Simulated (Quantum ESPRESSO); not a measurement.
# MgTe: band edges, effective masses and transport, part 2 of 5

How do electrons and holes move in MgTe? Find the band edges, their curvature and the transport coefficients against doping.

Quantum ESPRESSO 7.5; DFT PBEsol, scalar-relativistic, plane waves, PseudoDojo norm-conserving pseudopotentials.

So far. Step 2 (A first look on a coarse mesh): The cell starts compressed (1.1 GPa), and the mesh shows a gap of 2.42 eV.

## Step 3: Ground state

The self-consistent density of the unstrained cell, on which its band runs build.

scf.in reads:

```
&CONTROL
  calculation = 'scf'
  prefix      = 'x'
  outdir      = './tmp'
  pseudo_dir  = './pseudo'
  tprnfor     = .true.
  tstress     = .true.
/
&SYSTEM
  ibrav       = 0
  nat         = 4
  ntyp        = 2
  ecutwfc     = 84.0
  occupations = 'fixed'
  nbnd        = 28
/
&ELECTRONS
  conv_thr         = 1.0d-12
  mixing_beta      = 0.7
  electron_maxstep = 100
/
ATOMIC_SPECIES
 Mg     24.3050  Mg.upf
 Te    127.6000  Te.upf
CELL_PARAMETERS angstrom
     4.520000000    0.000000000    0.000000000
    -2.260000000    3.914435000    0.000000000
     0.000000000    0.000000000    7.330000000
ATOMIC_POSITIONS crystal
 Mg     0.333333000   0.666667000   0.000000000
 Mg     0.666667000   0.333333000   0.500000000
 Te     0.333333000   0.666667000   0.385000000
 Te     0.666667000   0.333333000   0.885000000
K_POINTS automatic
 9 9 4 0 0 0
```

Run with:

```sh
$ OMP_NUM_THREADS=1 mpirun -n 4 pw.x -nk 4 -in scf.in > scf.out
```

What it wrote:

```text
[banner, memory and clock lines left out]
Program PWSCF v.7.5

     Message from routine setup:
     using ibrav=0 with symmetry is DISCOURAGED, use correct ibrav instead

     G-vector sticks info

     bravais-lattice index     =            0
     lattice parameter (alat)  =       8.5416  a.u.
     unit-cell volume          =     875.2016 (a.u.)^3
     number of atoms/cell      =            4
     number of atomic types    =            2
     number of electrons       =        52.00
     number of Kohn-Sham states=           28
     kinetic-energy cutoff     =      84.0000  Ry
     charge density cutoff     =     336.0000  Ry
     scf convergence threshold =      1.0E-12
     mixing beta               =       0.7000
     number of iterations used =            8  plain     mixing
     Exchange-correlation= PBESOL
                           (   1   4  10   8   0   0   0)

     celldm(1)=   8.541562  celldm(2)=   0.000000  celldm(3)=   0.000000
     celldm(4)=   0.000000  celldm(5)=   0.000000  celldm(6)=   0.000000

     crystal axes: (cart. coord. in units of alat)
               a(1) = (   1.000000   0.000000   0.000000 )
               a(2) = (  -0.500000   0.866025   0.000000 )
               a(3) = (   0.000000   0.000000   1.621681 )

     reciprocal axes: (cart. coord. in units 2 pi/alat)
               b(1) = (  1.000000  0.577350 -0.000000 )
               b(2) = (  0.000000  1.154700  0.000000 )
               b(3) = (  0.000000 -0.000000  0.616644 )

     PseudoPot. # 1 for Mg read from file:
     ./pseudo/Mg.upf
     Pseudo is Norm-conserving, Zval = 10.0
     Using radial grid of 1510 points,  4 beta functions with:
                l(1) =   0
                l(2) =   0
                l(3) =   1
                l(4) =   1

     PseudoPot. # 2 for Te read from file:
     ./pseudo/Te.upf
     Pseudo is Norm-conserving + core correction, Zval = 16.0
     Using radial grid of 1294 points,  6 beta functions with:
                l(1) =   0
                l(2) =   0
                l(3) =   1
                l(4) =   1
                l(5) =   2
                l(6) =   2

     atomic species   valence    mass     pseudopotential
     Mg               10.00    24.30500     Mg( 1.00)
     Te               16.00   127.60000     Te( 1.00)

     12 Sym. Ops. (no inversion) found ( 6 have fractional translation)

   Cartesian axes

     site n.     atom                  positions (alat units)
         1        Mg     tau(   1) = (  -0.0000005   0.5773506   0.0000000  )
         2        Mg     tau(   2) = (   0.5000005   0.2886749   0.8108407  )
         3        Te     tau(   3) = (  -0.0000005   0.5773506   0.6243473  )
         4        Te     tau(   4) = (   0.5000005   0.2886749   1.4351881  )

     number of k points=    36
                       cart. coord. in units 2pi/alat
        k(    1) = (   0.0000000   0.0000000   0.0000000), wk =   0.0061728
        k(    2) = (   0.0000000   0.0000000   0.1541610), wk =   0.0123457
        k(    3) = (   0.0000000   0.0000000  -0.3083220), wk =   0.0061728
        k(    4) = (   0.0000000   0.1283001   0.0000000), wk =   0.0370370
        k(    5) = (   0.0000000   0.1283001   0.1541610), wk =   0.0740741
        k(    6) = (   0.0000000   0.1283001  -0.3083220), wk =   0.0370370
        k(    7) = (   0.0000000   0.2566001   0.0000000), wk =   0.0370370
        k(    8) = (   0.0000000   0.2566001   0.1541610), wk =   0.0740741
        k(    9) = (   0.0000000   0.2566001  -0.3083220), wk =   0.0370370
        k(   10) = (   0.0000000   0.3849002   0.0000000), wk =   0.0370370
        k(   11) = (   0.0000000   0.3849002   0.1541610), wk =   0.0740741
        k(   12) = (   0.0000000   0.3849002  -0.3083220), wk =   0.0370370
        k(   13) = (   0.0000000   0.5132002   0.0000000), wk =   0.0370370
        k(   14) = (   0.0000000   0.5132002   0.1541610), wk =   0.0740741
        k(   15) = (   0.0000000   0.5132002  -0.3083220), wk =   0.0370370
        k(   16) = (   0.1111111   0.1924501   0.0000000), wk =   0.0370370
[...]
k(   29) = (   0.2222222   0.3849002   0.1541610), wk =   0.0740741
        k(   30) = (   0.2222222   0.3849002  -0.3083220), wk =   0.0370370
        k(   31) = (   0.2222222   0.5132002   0.0000000), wk =   0.0740741
        k(   32) = (   0.2222222   0.5132002   0.1541610), wk =   0.1481481
        k(   33) = (   0.2222222   0.5132002  -0.3083220), wk =   0.0740741
        k(   34) = (   0.3333333   0.5773502   0.0000000), wk =   0.0123457
        k(   35) = (   0.3333333   0.5773502   0.1541610), wk =   0.0246914
        k(   36) = (   0.3333333   0.5773502  -0.3083220), wk =   0.0123457

     Dense  grid:    90963 G-vectors     FFT dimensions: (  50,  50,  90)

     Initial potential from superposition of free atoms

     starting charge      51.9980, renormalised to      52.0000
     Starting wfcs are   28 randomized atomic wfcs

     per-process dynamical memory:    99.4 Mb

     Self-consistent Calculation

     iteration #  1     ecut=    84.00 Ry     beta= 0.70
     Davidson diagonalization with overlap
     ethr =  1.00E-02,  avg # of iterations =  4.9

     Threshold (ethr) on eigenvalues was too large:
     Diagonalizing with lowered threshold

     Davidson diagonalization with overlap
     ethr =  2.02E-04,  avg # of iterations =  3.6

     total energy              =    -656.16015014 Ry
     estimated scf accuracy    <       0.09550745 Ry

     iteration #  2     ecut=    84.00 Ry     beta= 0.70
     Davidson diagonalization with overlap
     ethr =  1.84E-04,  avg # of iterations =  2.1

     total energy              =    -656.17952488 Ry
     estimated scf accuracy    <       0.00944901 Ry

     iteration #  3     ecut=    84.00 Ry     beta= 0.70
     Davidson diagonalization with overlap
     ethr =  1.82E-05,  avg # of iterations =  4.5

     total energy              =    -656.18120462 Ry
     estimated scf accuracy    <       0.00036318 Ry

     iteration #  4     ecut=    84.00 Ry     beta= 0.70
     Davidson diagonalization with overlap
     ethr =  6.98E-07,  avg # of iterations =  3.6

     total energy              =    -656.18122741 Ry
     estimated scf accuracy    <       0.00001876 Ry

     iteration #  5     ecut=    84.00 Ry     beta= 0.70
     Davidson diagonalization with overlap
     ethr =  3.61E-08,  avg # of iterations =  2.0

     total energy              =    -656.18123039 Ry
     estimated scf accuracy    <       0.00000023 Ry

     iteration #  6     ecut=    84.00 Ry     beta= 0.70
     Davidson diagonalization with overlap
     ethr =  4.34E-10,  avg # of iterations =  4.1

[...]
Davidson diagonalization with overlap
     ethr =  1.47E-11,  avg # of iterations =  2.0

     total energy              =    -656.18123052 Ry
     estimated scf accuracy    <          1.7E-09 Ry

     iteration #  9     ecut=    84.00 Ry     beta= 0.70
     Davidson diagonalization with overlap
     ethr =  3.18E-12,  avg # of iterations =  2.8

     total energy              =    -656.18123052 Ry
     estimated scf accuracy    <          3.6E-10 Ry

     iteration # 10     ecut=    84.00 Ry     beta= 0.70
     Davidson diagonalization with overlap
     ethr =  7.00E-13,  avg # of iterations =  2.0

     total energy              =    -656.18123052 Ry
     estimated scf accuracy    <          3.3E-12 Ry

     iteration # 11     ecut=    84.00 Ry     beta= 0.70
     Davidson diagonalization with overlap
     ethr =  1.00E-13,  avg # of iterations =  2.0

     End of self-consistent calculation

          k = 0.0000 0.0000 0.0000 ( 11429 PWs)   bands (ev):

   -70.0014 -70.0013 -36.9639 -36.9637 -36.9574 -36.9574 -36.9573 -36.9573
   -30.4038 -30.4038 -30.4038 -30.4038 -30.3947 -30.3945 -30.3896 -30.3896
   -30.3890 -30.3890  -5.6550  -5.0000   1.4083   4.1915   4.1916   4.6965
     4.6966   4.8481   7.2715   7.6867

          k = 0.0000 0.0000 0.1542 ( 11410 PWs)   bands (ev):

   -70.0014 -70.0013 -36.9638 -36.9637 -36.9574 -36.9574 -36.9573 -36.9573
   -30.4038 -30.4038 -30.4038 -30.4038 -30.3947 -30.3945 -30.3895 -30.3895
   -30.3891 -30.3891  -5.5725  -5.1126   1.7671   3.9993   4.2589   4.2590
     4.6153   4.6153   7.8499   7.9901

          k = 0.0000 0.0000-0.3083 ( 11320 PWs)   bands (ev):

   -70.0014 -70.0013 -36.9638 -36.9637 -36.9574 -36.9574 -36.9573 -36.9573
   -30.4038 -30.4038 -30.4038 -30.4038 -30.3946 -30.3945 -30.3893 -30.3893
   -30.3893 -30.3893  -5.3573  -5.3572   2.7246   2.7246   4.4302   4.4302
     4.4303   4.4303   8.2185   8.2186

          k = 0.0000 0.1283 0.0000 ( 11401 PWs)   bands (ev):

   -70.0014 -70.0013 -36.9639 -36.9637 -36.9574 -36.9574 -36.9573 -36.9573
   -30.4039 -30.4038 -30.4038 -30.4037 -30.3946 -30.3944 -30.3896 -30.3896
   -30.3891 -30.3890  -5.5977  -4.9675   1.4913   3.7190   4.0696   4.1738
     4.6491   4.7875   7.8020   8.1590

          k = 0.0000 0.1283 0.1542 ( 11401 PWs)   bands (ev):

   -70.0014 -70.0013 -36.9638 -36.9637 -36.9574 -36.9574 -36.9573 -36.9573
   -30.4039 -30.4038 -30.4038 -30.4037 -30.3946 -30.3945 -30.3895 -30.3895
   -30.3891 -30.3891  -5.5178  -5.0750   1.8207   3.6859   3.8458   4.1448
     4.4862   4.5530   8.2966   8.3848

          k = 0.0000 0.1283-0.3083 ( 11406 PWs)   bands (ev):

   -70.0014 -70.0013 -36.9638 -36.9637 -36.9574 -36.9574 -36.9573 -36.9573
[...]
4.3386   4.3386   8.6644   8.6645

          k = 0.0000 0.2566 0.0000 ( 11406 PWs)   bands (ev):

[...]
4.5118   4.5859   8.4088   8.5291

          k = 0.0000 0.2566 0.1542 ( 11401 PWs)   bands (ev):

[...]
4.3838   4.3905   8.3447   8.7955

          k = 0.0000 0.2566-0.3083 ( 11390 PWs)   bands (ev):

[...]
4.1285   4.1285   8.6861   8.6861

          k = 0.0000 0.3849 0.0000 ( 11366 PWs)   bands (ev):

[...]
4.2291   4.3518   8.0613   8.7211

          k = 0.0000 0.3849 0.1542 ( 11375 PWs)   bands (ev):

[...]
4.2130   4.2460   8.0026   8.4087

          k = 0.0000 0.3849-0.3083 ( 11384 PWs)   bands (ev):

[...]
3.9190   3.9190   8.2275   8.2275

          k = 0.0000 0.5132 0.0000 ( 11352 PWs)   bands (ev):

[...]
3.8323   4.2504   7.8279   8.6163

          k = 0.0000 0.5132 0.1542 ( 11355 PWs)   bands (ev):

[...]
4.0428   4.1036   7.8513   8.0287

          k = 0.0000 0.5132-0.3083 ( 11372 PWs)   bands (ev):

[...]
3.8488   3.8488   7.9678   7.9678

          k = 0.1111 0.1925 0.0000 ( 11407 PWs)   bands (ev):

[...]
4.4699   4.6583   8.4438   8.7310

          k = 0.1111 0.1925 0.1542 ( 11407 PWs)   bands (ev):

[...]
k = 0.1111 0.1925-0.3083 ( 11402 PWs)   bands (ev):

[...]
k = 0.1111 0.3208 0.0000 ( 11395 PWs)   bands (ev):

[...]
k = 0.1111 0.3208 0.1542 ( 11384 PWs)   bands (ev):

[...]
k = 0.1111 0.3208-0.3083 ( 11390 PWs)   bands (ev):

[...]
k = 0.1111 0.4491 0.0000 ( 11350 PWs)   bands (ev):

[...]
k = 0.1111 0.4491 0.1542 ( 11368 PWs)   bands (ev):

[...]
k = 0.1111 0.4491-0.3083 ( 11374 PWs)   bands (ev):

[...]
k = 0.1111 0.5774 0.0000 ( 11350 PWs)   bands (ev):

[...]
k = 0.1111 0.5774 0.1542 ( 11357 PWs)   bands (ev):

[...]
k = 0.1111 0.5774-0.3083 ( 11380 PWs)   bands (ev):

[...]
k = 0.2222 0.3849 0.0000 ( 11359 PWs)   bands (ev):

[...]
k = 0.2222 0.3849 0.1542 ( 11373 PWs)   bands (ev):

[...]
3.6291   4.2399   8.8071   9.0105

          k = 0.2222 0.3849-0.3083 ( 11370 PWs)   bands (ev):

[...]
3.9835   3.9835   8.7172   8.7172

          k = 0.2222 0.5132 0.0000 ( 11375 PWs)   bands (ev):

[...]
3.5095   3.6750   8.4143   9.5419

          k = 0.2222 0.5132 0.1542 ( 11366 PWs)   bands (ev):

[...]
3.4699   4.0129   8.6032   9.2402

          k = 0.2222 0.5132-0.3083 ( 11372 PWs)   bands (ev):

[...]
4.0964   4.0964   8.5644   8.5644

          k = 0.3333 0.5774 0.0000 ( 11382 PWs)   bands (ev):

[...]
-30.4040 -30.4039 -30.4037 -30.4036 -30.3941 -30.3941 -30.3897 -30.3894
   -30.3894 -30.3889  -4.8436  -4.8436   2.0617   2.0618   2.2147   3.2523
     3.3156   3.3156   8.2033  10.6299

          k = 0.3333 0.5774 0.1542 ( 11391 PWs)   bands (ev):

   -70.0014 -70.0013 -36.9638 -36.9637 -36.9575 -36.9574 -36.9574 -36.9573
   -30.4040 -30.4039 -30.4037 -30.4036 -30.3941 -30.3941 -30.3896 -30.3894
   -30.3894 -30.3890  -4.8407  -4.8407   1.8241   1.8241   2.3323   3.0509
     3.7487   3.7488   8.6954   9.3900

          k = 0.3333 0.5774-0.3083 ( 11382 PWs)   bands (ev):

   -70.0014 -70.0013 -36.9638 -36.9637 -36.9575 -36.9574 -36.9574 -36.9573
   -30.4040 -30.4039 -30.4037 -30.4036 -30.3942 -30.3941 -30.3894 -30.3893
   -30.3893 -30.3893  -4.8378  -4.8378   1.6567   1.6568   2.6529   2.6529
     4.1507   4.1507   8.6430   8.6431

     highest occupied, lowest unoccupied level (ev):     4.8481    7.2715

!    total energy              =    -656.18123052 Ry
     estimated scf accuracy    <          8.5E-13 Ry

     The total energy is the sum of the following terms:
     one-electron contribution =    -433.20142861 Ry
     hartree contribution      =     218.74538467 Ry
     xc contribution           =    -128.77486761 Ry
     ewald contribution        =    -312.95031897 Ry

     convergence has been achieved in  11 iterations

     Forces acting on atoms (cartesian axes, Ry/au):

     atom    1 type  1   force =     0.00000000    0.00000000    0.00879840
     atom    2 type  1   force =     0.00000000    0.00000000    0.00879840
     atom    3 type  2   force =     0.00000000   -0.00000000   -0.00879840
     atom    4 type  2   force =     0.00000000    0.00000000   -0.00879840

     Total force =     0.017597     Total SCF correction =     0.000000

     Computing stress (Cartesian axis) and pressure

          total   stress  (Ry/bohr**3)                   (kbar)     P=       11.50
   0.00010899  -0.00000000  -0.00000000           16.03       -0.00       -0.00
   0.00000000   0.00010899  -0.00000000            0.00       16.03       -0.00
  -0.00000000  -0.00000000   0.00001661           -0.00       -0.00        2.44

     XML data file, charge density, pseudopotentials, collected wavefunctions
```

Wall time 60 s (4 MPI ranks of Arm Neoverse V2, shared host); peak memory 0.18 GiB.

This step gave:

```
free energy     : -8927.8005 eV
energy per atom : -2231.9501 eV
pressure        : 1.150 GPa
```

Force by atom:

```csv
atom,x (eV/Å),y (eV/Å),z (eV/Å),size
Mg1,0.000,0.000,0.226,0.226
Mg2,0.000,0.000,0.226,0.226
Te3,0.000,0.000,-0.226,0.226
Te4,0.000,0.000,-0.226,0.226
```

At this level the gap is 2.42 eV on the k-mesh of the self-consistent run, which can miss the band edges.

(Continued in part 3 of 5.)

[Launcher and loader lines and one remark on files are left out of these logs.]

[Logs are printed without paths, hosts, clocks, repeated set-up lines and the standing remarks that a program may print on its own settings, such as how far it seeks lower states.]

[Hosts, paths, dates, database ids (printed as entryN), source tags and the programs' standing remarks are cut or masked in the printed files.]
